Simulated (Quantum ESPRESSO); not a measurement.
# MgO (Periclase): interpolated phonons against the q mesh

How many wavevectors do the phonons of MgO (Periclase) need?

Main program and level: Quantum ESPRESSO 7.5; DFT LDA, scalar-relativistic, plane waves, PseudoDojo norm-conserving pseudopotentials.

**Measured values to reproduce.**

“Study on Pyrolysis Characteristics of Phosphate Tailings under H2O Atmosphere” (2024, pmc:11084758) reports for MgO, rocksalt, by powder XRD, Rietveld refinement (phase in multiphase steam-pyrolysed phosphate tailings): lattice constant a 4.21322 ± 5e-05 Å [refined as one phase in multiphase pyrolysed phosphate tailings, not a pure sample].

“Infrared Optical Properties of Ferropericlase (Mg1-xFexO): Experiment and Theory” (2007, arxiv:0704.2267) reports for MgO, rocksalt, by infrared reflectance, oscillator fit (wedged single crystal slab, 295 K): ε∞ (high-frequency dielectric constant) 2.95 ± 0.1; infrared mode (TO phonon at Gamma (T1u)) 396.5 cm⁻¹.

This is a report of a sequence of runs, with most program output left out.

The database entry behind the starting cell differs from later determinations by our own check (about 0.1 % long), so it need not match the best structure at ambient conditions.

## Step 1: Set-up

Symmetry: Fm-3m, No. 225, cubic system. Conventional cell: a = 4.217 Å, b = 4.217 Å, c = 4.217 Å, α = 90.00°, β = 90.00°, γ = 90.00°. Mg has 6 O at 2.11 Å nearest. O has 6 Mg at 2.11 Å nearest. Farther neighbours and most contacts between anions are not listed.

## Step 2: A first look

A cheap run with smearing and empty bands tells whether the crystal has a gap, which decides between fixed occupations and smearing later on.

Input file probe.in:

```
 &control
    calculation='scf',
    prefix='x',
    outdir='./tmp',
    pseudo_dir='./pseudo',
    tprnfor=.true.,
    tstress=.true.,
    verbosity='high',
 /
 &system
    ibrav=2,
    celldm(1)=7.96897507,
    nat=2,
    ntyp=2,
    ecutwfc=84.0,
    occupations='smearing',
    smearing='gaussian',
    degauss=0.01,
 /
 &electrons
    conv_thr=1.0d-07,
    mixing_beta=0.7,
    electron_maxstep=100,
 /
ATOMIC_SPECIES
 Mg     24.3050  Mg.upf
 O      15.9990  O.upf
ATOMIC_POSITIONS crystal
 Mg     0.000000000   0.000000000   0.000000000
 O      0.500000000   0.500000000   0.500000000
K_POINTS automatic
 8 8 8 0 0 0
```

On the command line:

```bash
> OMP_NUM_THREADS=1 mpirun -n 4 pw.x -nk 4 -in probe.in > probe.out
```

Run time: 3 s. Hardware: 4 MPI ranks of Arm Neoverse V1, shared host; 12 s of CPU time.

Read from the output:

- volume per atom: 9.374 Å³
- pressure: -6.528 GPa
- gap on the k-mesh: 4.655 eV

A gap of 4.7 eV opens on this mesh, so the crystal is taken as an insulator; the start stands at -6.5 GPa.

## Step 3: Relaxing the cell and atoms

The relaxation runs at a cutoff a fifth above that of the response, since stress converges more slowly with the basis than frequencies do. Forces and stress are brought to rest with tight thresholds.

Input file relax.in:

```
 &control
    calculation='vc-relax',
    prefix='x',
    outdir='./tmp',
    pseudo_dir='./pseudo',
    tprnfor=.true.,
    tstress=.true.,
    forc_conv_thr=2.0d-05,
    etot_conv_thr=1.0d-07,
    nstep=40,
 /
 &system
    ibrav=2,
    celldm(1)=7.96897507,
    nat=2,
    ntyp=2,
    ecutwfc=101,
    occupations='fixed',
    nbnd=10,
 /
 &electrons
    conv_thr=1.0d-11,
    mixing_beta=0.7,
    electron_maxstep=100,
 /
 &ions
 /
 &cell
    press_conv_thr=0.2,
 /
ATOMIC_SPECIES
 Mg     24.3050  Mg.upf
 O      15.9990  O.upf
ATOMIC_POSITIONS crystal
 Mg     0.000000000   0.000000000   0.000000000
 O      0.500000000   0.500000000   0.500000000
K_POINTS automatic
 10 10 10 0 0 0
```

On the command line:

```bash
> OMP_NUM_THREADS=1 mpirun -n 4 pw.x -nk 4 -in relax.in > relax.out
```

Run time: 22 s. Hardware: 4 MPI ranks; 89 s of CPU time.

Step by step:

```tsv
step	energy less that of the first step (eV)	largest force (eV/Å)	pressure (GPa)	volume (Å³)
1	0.0000	0.0000	-6.43	18.75
2	-0.0149	0.0000	-1.29	18.14
3	-0.0155	0.0000	0.09	17.99
4	-0.0155	0.0000	0.00	18.00
5	-0.0155	0.0000	0.00	18.00
6	-0.0155	0.0000	0.00	18.00
```

```tsv
conventional cell, symmetrised	before	after	change
a (Å)	4.217	4.160	-1.3 %
b (Å)	4.217	4.160	-1.3 %
c (Å)	4.217	4.160	-1.3 %
volume (Å³/atom)	9.37	9.00	-4.0 %
```

Final coordinates:

```
CELL_PARAMETERS angstrom
-2.08016 0.00000 2.08016
0.00000 2.08016 2.08016
-2.08016 2.08016 0.00000
ATOMIC_POSITIONS crystal
Mg 0.00000 0.00000 0.00000
O 0.50000 0.50000 0.50000
```

The last row of the table of steps is pw.x's closing run on a basis chosen anew for the final cell, so its energy can jump.

This step gave:

- volume per atom: 9.001 Å³
- pressure: -0.004 GPa
- gap on the k-mesh: 5.062 eV

The volume changes by -4.0 % from the cell with which this run began.

## Step 4: Self-consistent run for the response

The response is built on this ground state, so it is converged far tighter than an energy would need. With a gap, occupations are fixed, which also allows the response to an electric field.

Input file scf.in:

```
 &control
    calculation='scf',
    prefix='x',
    outdir='./tmp',
    pseudo_dir='./pseudo',
    tprnfor=.true.,
    tstress=.true.,
 /
 &system
    ibrav=2,
    celldm(1)=7.86187509,
    nat=2,
    ntyp=2,
    ecutwfc=84.0,
    occupations='fixed',
    nbnd=10,
 /
 &electrons
    conv_thr=1.0d-12,
    mixing_beta=0.7,
    electron_maxstep=100,
 /
ATOMIC_SPECIES
 Mg     24.3050  Mg.upf
 O      15.9990  O.upf
ATOMIC_POSITIONS crystal
 Mg     0.000000000   0.000000000   0.000000000
 O      0.500000000   0.500000000   0.500000000
K_POINTS automatic
 12 12 12 0 0 0
```

On the command line:

```bash
> OMP_NUM_THREADS=1 mpirun -n 4 pw.x -nk 4 -in scf.in > scf.out
```

It took 7.3 s on 4 MPI ranks; 29 s of CPU time.

This step gave:

```yaml
pressure: -0.064 GPa
```

The cell stands at -0.064 GPa, close enough for phonons.

## Step 5: Linear response on the mesh

Linear response treats each wavevector in the unit cell, with no supercell; the 4×4×4 mesh fixes the range of the force constants to be had.

Input file ph.in:

```
phonons
 &inputph
    prefix='x',
    outdir='./tmp',
    fildyn='x.dyn',
    tr2_ph=1.0d-18,
    epsil=.true.,
    ldisp=.true.,
    nq1=4,
    nq2=4,
    nq3=4,
 /
```

On the command line:

```bash
> OMP_NUM_THREADS=1 mpirun -n 4 ph.x -nk 4 -in ph.in > ph.out
```

It took 61 min on 4 MPI ranks.

Read from the output:

```yaml
miss_of_the_charge_sum_rule: 2.70e-4 e
largest_acoustic_frequency_at_the_zone_centre_before_the_sum_rule: 2.81 cm⁻¹
highest_optical_zone_centre_mode_no_lo_to_term: 409.2 cm⁻¹
lowest_optical_zone_centre_mode: 409.2 cm⁻¹
mean_high_frequency_dielectric_constant: 3.171
largest_born_charge_in_size_third_of_the_trace: 1.972 e
lowest_mode_on_the_q_mesh_acoustic_ones_at_the_zone_centre_apart: 187.7 cm⁻¹
```

Frequencies (cm⁻¹) at each irreducible wavevector; negative means imaginary. Frequencies by wavevector:

```tsv
q (fractions)	star	mode 1	mode 2	mode 3	mode 4	mode 5	mode 6
0 0 0	1	2.81	2.81	2.81	409.2	409.2	409.2
0 0 0.25	8	187.7	187.7	329.8	398.7	398.7	682.8
0 0 -0.5	4	284.8	284.8	370.7	370.7	551.7	576.2
0 0.25 0.25	6	218.8	218.8	335.4	433	433	626.5
0 0.25 -0.5	24	285.2	336.2	421	447.1	455	561.8
0 0.25 -0.25	12	275.3	324.3	379.9	419.8	469.2	593.2
0 -0.5 -0.5	3	292.6	292.6	433.5	457.9	457.9	554
0.25 -0.5 -0.25	6	353.4	382.7	382.7	449.5	506.9	506.9
```

Born charge (rows field, columns displacement), before the sum rule (e), principal values of the symmetric part by kind of site:

```tsv
atom	atoms with these values	low	middle	high	mean
Mg1	1	1.97	1.97	1.97	1.97
O2	1	-1.97	-1.97	-1.97	-1.97
```

In full for Mg1:

```
1.97 0.00 0.00
0.00 1.97 0.00
0.00 0.00 1.97
```

High-frequency dielectric tensor:

```
3.17 0.00 0.00
0.00 3.17 0.00
0.00 0.00 3.17
```

The acoustic modes at Γ come out as far as 2.8 cm⁻¹ from zero, where they should vanish, a small numerical error; the Born charges miss their sum rule by 2.7e-4 e, which is good.

## Step 6: Fourier transform to real space

The dynamical matrices of the mesh are Fourier-transformed to force constants in real space, after the long-range dipole part is taken out.

Input file q2r.in:

```
 &input
    fildyn='x.dyn',
    zasr='crystal',
    flfrc='x.fc',
 /
```

On the command line:

```bash
> q2r.x < q2r.in > q2r.out
```

Wall time 0.48 s (1 thread).

## Step 7: Interpolated phonon bands

From the force constants any wavevector is cheap; points of the mesh come back as solved, but for the sum rule and, in polar crystals, the LO-TO term at Γ; the rest is interpolation.

Input file matdyn.in:

```
 &input
    asr='crystal',
    flfrc='x.fc',
    flfrq='x.freq',
    flvec='x.modes',
    q_in_band_form=.true.,
    q_in_cryst_coord=.true.,
 /
8
  0.0000000   0.0000000   0.0000000  12  ! GAMMA
  0.0000000   0.5000000   0.5000000  12  ! X
  0.0000000   0.6250000   0.3750000   1  ! U
 -0.3750000   0.3750000   0.0000000  12  ! K
  0.0000000   0.0000000   0.0000000  12  ! GAMMA
  0.0000000   0.5000000   0.0000000  12  ! L
 -0.2500000   0.5000000   0.2500000  12  ! W
  0.0000000   0.5000000   0.5000000   1  ! X
```

On the command line:

```bash
> matdyn.x -in matdyn.in > matdyn.out
```

It took 0.49 s on 1 thread.

Read from the output:

| Property | Result |
| --- | --- |
| lowest frequency on the path | 0 cm⁻¹ |

Matdyn.x, sum rule crystal. The phonon branches at the labelled points (cm⁻¹):

```tsv
point	branch 1	branch 2	branch 3	branch 4	branch 5	branch 6
Γ	0	0	0	409	409	717
halfway	219	219	335	433	433	626
X	293	293	434	458	458	554
halfway	295	325	427	450	471	548
U	300	392	408	426	498	529
jump to K	300	392	408	426	498	529
halfway	222	259	357	383	443	646
Γ	0	0	0	409	409	717
halfway	188	188	330	399	399	683
L	285	285	371	371	552	576
halfway	302	336	401	449	486	552
W	353	383	383	450	507	507
halfway	322	326	421	455	471	541
X	293	293	434	458	458	554
```

All branches are real along the path.

## Step 8: Density of states

Sums over the zone need many more wavevectors than were solved, so the interpolation is sampled on a dense mesh.

Input file matdyn.in:

```
 &input
    asr='crystal',
    flfrc='x.fc',
    dos=.true.,
    fldos='x.dos',
    nk1=19,
    nk2=19,
    nk3=19,
    deltaE=1.0,
 /
```

On the command line:

```bash
> matdyn.x -in matdyn.in > matdyn.out
```

It took 12 s on 1 thread.

Read from the output:

```yaml
share_of_modes_beyond_3i_cm_minus1_on_the_dense_interpolated_mesh: 0
zero_point_energy_per_atom: 75.19 meV
heat_capacity_at_300_k: 18.27 J/(mol atoms K)
vibrational_entropy_at_300_k: 13.32 J/(mol atoms K)
```

The phonon density of states has structure finer than the step of the table below, so its rows give means over 25 cm⁻¹, whole bins alone (the curve runs from 0 to 716 cm⁻¹). Peaks (cm⁻¹: height): total 300.0: 0.0259, 420.0: 0.0378, 440.0: 0.0353, 552.0: 0.0125; Mg 300.0: 0.0233, 424.0: 0.0188; O 416.0: 0.0211, 440.0: 0.0210, 552.0: 0.0120.

Tetrahedra. Table of phonon density of states by wavenumber; means over each step; values in 1/cm⁻¹/cell:

```tsv
wavenumber (cm⁻¹)	total	Mg	O
25	1.6e-5	9.2e-6	6.2e-6
50	1.2e-4	6.9e-5	4.5e-5
75	3.2e-4	2.0e-4	1.2e-4
100	6.2e-4	3.8e-4	2.3e-4
125	0.00105	6.6e-4	3.9e-4
150	0.00163	0.00105	5.8e-4
175	0.00245	0.00163	8.2e-4
200	0.00362	0.00251	0.00111
225	0.00535	0.00391	0.00144
250	0.00816	0.00636	0.00180
275	0.0146	0.0125	0.00216
300	0.0225	0.0201	0.00231
325	0.0124	0.0112	0.00127
350	0.00886	0.00784	0.00102
375	0.0133	0.00619	0.00708
400	0.0254	0.00734	0.0180
425	0.0341	0.0160	0.0181
450	0.0240	0.00827	0.0157
475	0.0134	0.00341	0.0100
500	0.00699	0.00204	0.00496
525	0.00588	9.3e-4	0.00495
550	0.0107	6.0e-4	0.0101
575	0.00776	0.00121	0.00655
600	0.00533	0.00144	0.00389
625	0.00413	0.00138	0.00275
650	0.00328	0.00121	0.00207
675	0.00248	9.6e-4	0.00152
700	0.00145	5.7e-4	8.8e-4
```

Harmonic thermodynamic functions per atom, summed over the density of states scaled to three modes an atom; melting is ignored. Thermodynamic functions:

```tsv
T (K)	F_vib (meV/atom)	S (J/mol-atom/K)	C_V (J/mol-atom/K)
0	75.19	0	0
50	75.18	0.106	0.395
100	74.9	1.225	3.809
200	70.92	6.899	13.13
300	60.4	13.32	18.27
400	43.59	18.96	20.81
500	21.38	23.77	22.17
600	-5.44	27.89	22.96
700	-36.24	31.47	23.46
800	-70.52	34.62	23.8
900	-107.9	37.44	24.03
1000	-148	39.98	24.2
```

At 300 K the heat capacity has reached 73 % of the Dulong-Petit value.

## Step 9: Zone-centre analysis

A rigid shift of the crystal must cost nothing, but grids and finite bases break this; the acoustic sum rule is imposed before the matrix is diagonalised again. With Born charges the intensities follow, and the static dielectric tensor.

Input file dynmat.in:

```
 &input
    fildyn='x.dyn1',
    asr='simple',
    fileig='dynmat.eig',
    lperm=.true.,
 /
```

On the command line:

```bash
> dynmat.x -in dynmat.in > dynmat.out
```

Run time: 0.45 s. Hardware: 1 thread.

Numbers from this step:

- mean static dielectric constant: 9.750

Unit eigenvectors of the mass-weighted matrix after the sum rule; no LO-TO term. Modes at Γ, with each element's share of the kinetic energy:

```tsv
mode	frequency (cm⁻¹)	symmetry	Mg %	O %
1	0.0	acoustic	60	40
2	0.0	acoustic	60	40
3	0.0	acoustic	60	40
4	409.2	T1u	40	60
5	409.2	T1u	40	60
6	409.2	T1u	40	60
```

Displacements in mode 4 (409.2 cm⁻¹), the largest set to 1:
```
Mg1  0.00 -0.66  0.00
O2   0.00  1.00  0.00
```

Degenerate modes summed, no LO-TO term. Lines of the infrared spectrum (strongest = 100):

```tsv
position (cm⁻¹)	lines merged	label	IR intensity, relative
409	3	T1u	100
```

Static dielectric tensor (ions relaxed, fixed cell):

```
9.75 0.00 0.00
0.00 9.75 0.00
0.00 0.00 9.75
```

The rule moves no optical mode by more than 0.1 cm⁻¹.

## Step 10: The LO-TO splitting (1 0 0)

A longitudinal polar mode sets up a macroscopic field that stiffens it; the term hangs on the direction from which q goes to zero.

Input file dynmat.in:

```
 &input
    fildyn='x.dyn1',
    asr='simple',
    fileig='dynmat.eig',
    q(1)=1.0,
    q(2)=0.0,
    q(3)=0.0,
 /
```

On the command line:

```bash
> dynmat.x -in dynmat.in > dynmat.out
```

Elapsed: 0.45 s, on 1 thread.

This step gave:

```
highest mode moved by the LO-TO term : 717.4 cm⁻¹
```

Zone-centre frequencies as printed; negative means imaginary. Modes:

```tsv
mode	frequency (cm⁻¹)
1	0
2	0
3	0
4	409.2
5	409.2
6	717.4
```

The field moves one mode, from 409 to 717 cm⁻¹; the others stay.

## Step 11: Linear response on the mesh, q mesh 1×1×1

Linear response treats each wavevector in the unit cell, with no supercell; the 1×1×1 mesh fixes the range of the force constants to be had.

It starts from a fresh copy of the ground state of step 4.

Changes to ph.in since step 5:

```diff
@@ -8,5 +8,5 @@
     ldisp=.true.,
-    nq1=4,
-    nq2=4,
-    nq3=4,
+    nq1=1,
+    nq2=1,
+    nq3=1,
  /
```

On the command line:

```bash
> OMP_NUM_THREADS=1 mpirun -n 4 ph.x -nk 4 -in ph.in > ph.out
```

The job ended after 2.1 min (4 MPI ranks; 8.3 min of CPU time).

Numbers from this step:

```yaml
lowest_mode_on_the_q_mesh_acoustic_ones_at_the_zone_centre_apart: 409.2 cm⁻¹
```

Frequencies (cm⁻¹) at each irreducible wavevector; negative means imaginary. Frequencies by wavevector:

```tsv
q (fractions)	star	mode 1	mode 2	mode 3	mode 4	mode 5	mode 6
0 0 0	1	2.81	2.81	2.81	409.2	409.2	409.2
```

## Step 12: Fourier transform to real space, q mesh 1×1×1

q2r.in is that of step 6.

On the command line:

```bash
> q2r.x < q2r.in > q2r.out
```

Run time: 0.45 s. Hardware: 1 thread.

(Continued in part 2 of 2.)

[Host names and launcher messages were left out of these logs when they were recorded.]

[Logs are printed without paths, hosts, clocks, repeated set-up lines and the standing remarks that a program may print on its own settings, such as how far it seeks lower states.]

[Hosts, paths, dates, database ids (printed as entryN), source tags and the programs' standing remarks are cut or masked in the printed files.]
